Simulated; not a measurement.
# Charge state +1 of F_i (6-fold void) in CsCaF3 (Pm-3m)

Wanted: the geometry of F_i (6-fold void) at charge +1 in CsCaF3 (Pm-3m), and the states that it brings. We take a cell of 60 host atoms with 1 F put in.

Method: plane-wave PAW DFT, PBEsol; relaxation and single points of a defect supercell at fixed charge in a uniform background.

## Step 1: Set-up

The cell holds 61 atoms: 12 Cs, 12 Ca and 37 F. Its edges and angles: a = 10.048 Å, b = 12.710 Å, c = 8.987 Å, α = 90.0°, β = 90.0°, γ = 108.4°. It derives from CsCaF3 (space group Pm-3m). Nearest the centre at fractional (0.667, 0.667, 0.250): F61 at 0.00 Å, F39 at 2.25 Å, F42 at 2.25 Å, Cs33 at 2.25 Å, Cs48 at 2.25 Å, F41 at 2.25 Å, F38 at 2.25 Å, Ca36 at 3.18 Å. The cell carries charge +1.

Coordinates:

```xyz
61
Lattice="8.9875 4.4937 0.0000 -8.9875 8.9875 0.0000 0.0000 0.0000 8.9875" Properties=species:S:1:pos:R:3 pbc="T T T"
Cs    0.0000    0.0000    0.0000
Cs    0.0000    4.4937    0.0000
Cs    4.4937    4.4937    0.0000
Ca   -2.2469    2.2469    2.2469
Ca    2.2469    2.2469    2.2469
Ca    2.2469    6.7406    2.2469
F     0.0000    2.2469    2.2469
F     4.4937    2.2469    2.2469
F     4.4937    6.7406    2.2469
F    -2.2469    4.4937    2.2469
F     2.2469    4.4937    2.2469
F     6.7406    4.4937    2.2469
F    -2.2469    2.2469    0.0000
F     2.2469    2.2469    0.0000
F     2.2469    6.7406    0.0000
Cs    0.0000    0.0000    4.4937
Cs    0.0000    4.4937    4.4937
Cs    4.4937    4.4937    4.4937
Ca   -2.2469    2.2469    6.7406
Ca    2.2469    2.2469    6.7406
Ca    2.2469    6.7406    6.7406
F     0.0000    2.2469    6.7406
F     4.4937    2.2469    6.7406
F     4.4937    6.7406    6.7406
F    -2.2469    4.4937    6.7406
F     2.2469    4.4937    6.7406
F     6.7406    4.4937    6.7406
F    -2.2469    2.2469    4.4937
F     2.2469    2.2469    4.4937
F     2.2469    6.7406    4.4937
Cs   -4.4937    4.4937    0.0000
Cs   -4.4937    8.9875    0.0000
Cs    0.0000    8.9875    0.0000
Ca   -6.7406    6.7406    2.2469
Ca   -2.2469    6.7406    2.2469
Ca   -2.2469   11.2343    2.2469
F    -4.4937    6.7406    2.2469
F     0.0000    6.7406    2.2469
F     0.0000   11.2343    2.2469
F    -6.7406    8.9875    2.2469
F    -2.2469    8.9875    2.2469
F     2.2469    8.9875    2.2469
F    -6.7406    6.7406    0.0000
F    -2.2469    6.7406    0.0000
F    -2.2469   11.2343    0.0000
Cs   -4.4937    4.4937    4.4937
Cs   -4.4937    8.9875    4.4937
Cs    0.0000    8.9875    4.4937
Ca   -6.7406    6.7406    6.7406
Ca   -2.2469    6.7406    6.7406
Ca   -2.2469   11.2343    6.7406
F    -4.4937    6.7406    6.7406
F     0.0000    6.7406    6.7406
F     0.0000   11.2343    6.7406
F    -6.7406    8.9875    6.7406
F    -2.2469    8.9875    6.7406
F     2.2469    8.9875    6.7406
F    -6.7406    6.7406    4.4937
F    -2.2469    6.7406    4.4937
F    -2.2469   11.2343    4.4937
F     0.0000    8.9875    2.2469
```

The host's dielectric constants go in as inputs: 2.41 for the electrons alone, 9.75 with the ions, from a response run on this crystal (DFPT, PBEsol) at that run's own cell.

The cell's shortest repeat is 9.0 Å.

## Step 2: Relaxation, PBEsol

Each atom starts 0.05 Å or so off its site in a random direction: a symmetric start keeps its symmetry, and would miss off-centre moves and Jahn–Teller distortions. Forces are taken at one point at (¼, ¼, ¼). The cell holds 1 electron fewer than the neutral one, with a uniform background that keeps it neutral on the whole.

qp1.relax/input.yaml reads:

```yaml
crystal:
  lattice:
    - [8.98746522, 4.49373261, 0.0]
    - [-4.49373261, 4.49373261, 0.0]
    - [0.0, 0.0, 4.49373261]
  atoms:
    - { symbol: Cs, position: [0.0, 0.0, 0.0] }
    - { symbol: Cs, position: [0.33333333, 0.66666667, 0.0] }
    - { symbol: Cs, position: [0.66666667, 0.33333333, 0.0] }
    - { symbol: Ca, position: [0.0, 0.5, 0.5] }
    - { symbol: Ca, position: [0.33333333, 0.16666667, 0.5] }
    - { symbol: Ca, position: [0.66666667, 0.83333333, 0.5] }
    - { symbol: F, position: [0.16666667, 0.33333333, 0.5] }
    - { symbol: F, position: [0.5, 0.0, 0.5] }
    - { symbol: F, position: [0.83333333, 0.66666667, 0.5] }
    - { symbol: F, position: [0.16666667, 0.83333333, 0.5] }
    - { symbol: F, position: [0.5, 0.5, 0.5] }
    - { symbol: F, position: [0.83333333, 0.16666667, 0.5] }
    - { symbol: F, position: [0.0, 0.5, 0.0] }
    - { symbol: F, position: [0.33333333, 0.16666667, 0.0] }
    - { symbol: F, position: [0.66666667, 0.83333333, 0.0] }
  supercell: [1, 2, 2]
  defects:
    - { interstitial: { symbol: F, position: [0.666667, 0.666667, 0.25] } }
total_charge: 1
basis:
  ecutwfc: 420
  xc_grid: 2
hamiltonian:
  xc: pbesol
kpoints:
  mp_grid: { grid: [1, 1, 1], shift: [0.25, 0.25, 0.25] }
scf:
  occupations: { method: fixed }
  max_iter: 60
output:
  forces: true
  charged_corrections: { epsilon: 2.41, static_epsilon: 9.75 }
relax:
  f_tol: 0.02
  max_steps: 80
  random_displacement: { amplitude: 0.05, seed: 2317 }
checkpoint:
  write: "../qp1.relax.run"
  compress: false
  write_wavefunctions: true
  write_every: 100000
```

The run is started by

```console
> dft run input.yaml --threads 4 --pin off --max-ram 7536MiB --backend cpu --events-out ev --progress --plain --runs-dir out
```

Numbers of over 12 decimals in the logs are rounded to 6 here.

The log of the run:

```text
[... repeated set-up lines and file paths are left out, and long positions are rounded to six places ...]
Engine: dft, aarch64-unknown-linux-gnu
Pseudopotentials: kind: paw
Pseudopotential: Cs, paw, valence charge 9, recommended cutoff 420 eV (normal), Cs.paw
Pseudopotential: Ca, paw, valence charge 10, recommended cutoff 420 eV (normal), Ca.paw
Pseudopotential: F, paw, valence charge 7, recommended cutoff 420 eV (normal), F.paw
Functional definition: PBEsol
  exchange = pbesol_x
  correlation = pbesol_c
Crystal: 61 atoms, lattice volume = 1088.937 Å³
Basis set: ecut = 420 eV, 21293 PW (Γ), exchange–correlation on 144×180×128 points (8 copies of the dense FFT grid, shifted against one another)
Bands: 304, of which v1, the nominal top of the filled ones, is band 243 counted from 1 (242 counted from 0)
Symmetry: 1 space group operations
k-points: 1
Non-local potential: Cs, projectors of the file, l = 0: 3, l = 1: 2, l = 2: 2, l = 3: 2
Non-local potential: Ca, projectors of the file, l = 0: 3, l = 1: 2, l = 2: 2
Non-local potential: F, projectors of the file, l = 0: 2, l = 1: 2, l = 2: 1
PAW form: soft (Blöchl's): semilocal exchange-correlation on the pseudo side does not see the compensation charge
PAW frozen core: Cs, regenerated for the run's functional, and the local potential with it (the file was generated under x = pbe(κ = 0.804, μ = 0.219515), c = pbe(β = 0.066725))
PAW frozen core: Ca, regenerated for the run's functional, and the local potential with it (the file was generated under x = pbe(κ = 0.804, μ = 0.219515), c = pbe(β = 0.066725))
PAW frozen core: F, regenerated for the run's functional, and the local potential with it (the file was generated under x = pbe(κ = 0.804, μ = 0.219515), c = pbe(β = 0.066725))
PAW one-centre angular grid: Cs, 194 points (default); XC on 64 Gauss nodes
PAW one-centre angular grid: Ca, 110 points (default); XC on 64 Gauss nodes
PAW one-centre angular grid: F, 110 points (default); XC on 64 Gauss nodes
Initial density: superposition of atomic densities (neutral atoms scaled as one to the charged cell's electrons: chi_scale 0, normalization atom), corrected by the library's trained network
Initial wavefunctions: pseudopotential atomic-orbital guess
Functional: x = pbesol(κ = 0.804, μ = 0.123457), c = pbesol(β = 0.046)
SCF iter   1: F=—  HF=-118279.701908 eV  |F-HF|=—  |Δ(HF+E_count)|=         —  Δρ=3.94e-2  dr2=1.85e1  ethr=1.77e-3  ⟨swp⟩=7.0  Hψ=902  notcnv=0  defer=59
preconditioner: auto → Resta (q_TF=auto, 2.385 Å⁻¹)  ε∞=3.0  [insulator: Δε(μ)=0.050 eV  Ē_g=16.963 eV  n_scr=252 (ndim 8)  ℏωp=24.2 eV  f_vac=0.027  ε∞_Penn≈3.0]
SCF iter   2: F=—  HF=-118279.396756 eV  |F-HF|=—  |Δ(HF+E_count)|=   3.05e-1  Δρ=4.49e-2  dr2=1.62e1  ethr=1.77e-3  ⟨swp⟩=4.0  Hψ=706  notcnv=0  defer=59
SCF iter   3: F=—  HF=-118277.489030 eV  |F-HF|=—  |Δ(HF+E_count)|=    1.91e0  Δρ=3.71e-2  dr2=1.21e1  ethr=1.77e-3  ⟨swp⟩=3.0  Hψ=558  notcnv=0  defer=59
SCF iter   4: F=—  HF=-118276.894428 eV  |F-HF|=—  |Δ(HF+E_count)|=   5.95e-1  Δρ=2.04e-2  dr2=5.63e0  ethr=1.77e-3  ⟨swp⟩=2.0  Hψ=555  notcnv=0  defer=59
SCF iter   5: F=—  HF=-118276.677349 eV  |F-HF|=—  |Δ(HF+E_count)|=   2.17e-1  Δρ=3.04e-2  dr2=7.70e0  ethr=1.16e-3  ⟨swp⟩=2.0  Hψ=358  notcnv=0  defer=58
SCF iter   6: F=—  HF=-118276.663429 eV  |F-HF|=—  |Δ(HF+E_count)|=   1.39e-2  Δρ=1.79e-2  dr2=2.88e0  ethr=1.16e-3  ⟨swp⟩=2.0  Hψ=432  notcnv=0  defer=59
SCF iter   7: F=—  HF=-118276.599137 eV  |F-HF|=—  |Δ(HF+E_count)|=   6.43e-2  Δρ=2.61e-2  dr2=1.14e1  ethr=5.92e-4  ⟨swp⟩=1.0  Hψ=250  notcnv=0  defer=59  recentre
SCF iter   8: F=—  HF=-118276.517036 eV  |F-HF|=—  |Δ(HF+E_count)|=   8.21e-2  Δρ=1.55e-2  dr2=2.08e0  ethr=5.92e-4  ⟨swp⟩=2.0  Hψ=325  notcnv=0  defer=58
SCF iter   9: F=—  HF=-118276.481218 eV  |F-HF|=—  |Δ(HF+E_count)|=   3.58e-2  Δρ=1.98e-2  dr2=2.24e0  ethr=4.28e-4  ⟨swp⟩=2.0  Hψ=251  notcnv=0  defer=58
SCF iter  10: F=—  HF=-118276.385541 eV  |F-HF|=—  |Δ(HF+E_count)|=   9.57e-2  Δρ=1.67e-2  dr2=1.66e0  ethr=4.28e-4  ⟨swp⟩=2.0  Hψ=251  notcnv=0  defer=58
[...]
SCF iter  51: F=—  HF=-118276.316858 eV  |F-HF|=—  |Δ(HF+E_count)|=   1.37e-3  Δρ=9.70e-3  dr2=7.56e-1  ethr=1.88e-5  ⟨swp⟩=1.0  Hψ=250  notcnv=0  defer=57
SCF iter  52: F=—  HF=-118276.316867 eV  |F-HF|=—  |Δ(HF+E_count)|=   8.76e-6  Δρ=1.58e-2  dr2=2.16e0  ethr=1.88e-5  ⟨swp⟩=1.0  Hψ=250  notcnv=0  defer=57  recentre
SCF iter  53: F=—  HF=-118276.318381 eV  |F-HF|=—  |Δ(HF+E_count)|=   1.51e-3  Δρ=2.08e-2  dr2=3.57e0  ethr=1.88e-5  ⟨swp⟩=1.0  Hψ=250  notcnv=0  defer=57
SCF iter  54: F=—  HF=-118276.316536 eV  |F-HF|=—  |Δ(HF+E_count)|=   1.84e-3  Δρ=1.44e-2  dr2=1.63e0  ethr=1.88e-5  ⟨swp⟩=1.0  Hψ=250  notcnv=0  defer=57
SCF iter  55: F=—  HF=-118276.316321 eV  |F-HF|=—  |Δ(HF+E_count)|=   2.15e-4  Δρ=6.93e-3  dr2=2.52e-1  ethr=1.88e-5  ⟨swp⟩=1.0  Hψ=250  notcnv=0  defer=57
SCF iter  56: F=—  HF=-118276.317284 eV  |F-HF|=—  |Δ(HF+E_count)|=   9.64e-4  Δρ=1.69e-2  dr2=2.00e0  ethr=1.88e-5  ⟨swp⟩=1.0  Hψ=250  notcnv=0  defer=57  recentre
SCF iter  57: F=—  HF=-118276.316382 eV  |F-HF|=—  |Δ(HF+E_count)|=   9.02e-4  Δρ=9.98e-3  dr2=3.89e-1  ethr=1.88e-5  ⟨swp⟩=1.0  Hψ=250  notcnv=0  defer=57
SCF iter  58: F=—  HF=-118276.318430 eV  |F-HF|=—  |Δ(HF+E_count)|=   2.05e-3  Δρ=9.81e-3  dr2=4.89e-1  ethr=1.88e-5  ⟨swp⟩=1.0  Hψ=558  notcnv=0
SCF iter  59: F=—  HF=-118276.318586 eV  |F-HF|=—  |Δ(HF+E_count)|=   1.56e-4  Δρ=1.03e-2  dr2=2.47e-1  ethr=1.88e-5  ⟨swp⟩=1.0  Hψ=558  notcnv=0
SCF iter  60: F=—  HF=-118276.316967 eV  |F-HF|=—  |Δ(HF+E_count)|=   1.62e-3  Δρ=8.98e-3  dr2=5.36e-1  ethr=1.88e-5  ⟨swp⟩=1.0  Hψ=558  notcnv=0
Error: did not converge after 60 iterations: dr2 = 5.36e-1 (threshold 1.00e-5), under the density mixer `msr1`, which `scf.mixing.algorithm: auto` chose by the deck's other keys (type `scf.mixing.algorithm: msr1` to keep it); [...]
```

Wall time 47 s (4 threads of Arm Neoverse V2, shared host); peak memory 1.8 GiB.

Residual by cycle:

cycle, log10 residual and a bar from the least value:
```
        1        1.3 ##############################
        6        0.5 #################
       12        0.2 #############
       17        0.0 ##########
       22        0.0 #########
       28        0.6 ####################
       33        0.5 ##################
       39       -0.3 #####
       44        0.0 #########
       49       -0.2 #######
       55       -0.6 
       60       -0.3 #####
```

No converged result was reached; the numbers in the log don't describe the system.

After 60 cycles the residual stands at 0.54, against 3.9 at cycle 31 and a least value of 0.091. The cap of 60 cycles in the input ended the loop.

The program's message: “Error: did not converge after 60 iterations: dr2 = 5.36e-1 (threshold 1.00e-5), under the density mixer `msr1`, which `scf.mixing.algorithm: auto` chose by the deck's other keys (type `scf.mixing.algo …”

(Part 1 of 3 ends here.)

[Logs are printed without paths, hosts, clocks, repeated set-up lines and the standing remarks that a program may print on its own settings, such as how far it seeks lower states.]

[Hosts, paths, dates, database ids (printed as entryN), source tags and the programs' standing remarks are cut or masked in the printed files.]

[A defect's name tells the site on which it was built; relaxed atoms can leave that site.]

[For some hosts the program warned that the k-mesh of the response run may be too coarse for force constants and the static dielectric constant; such warnings are not shown here.]
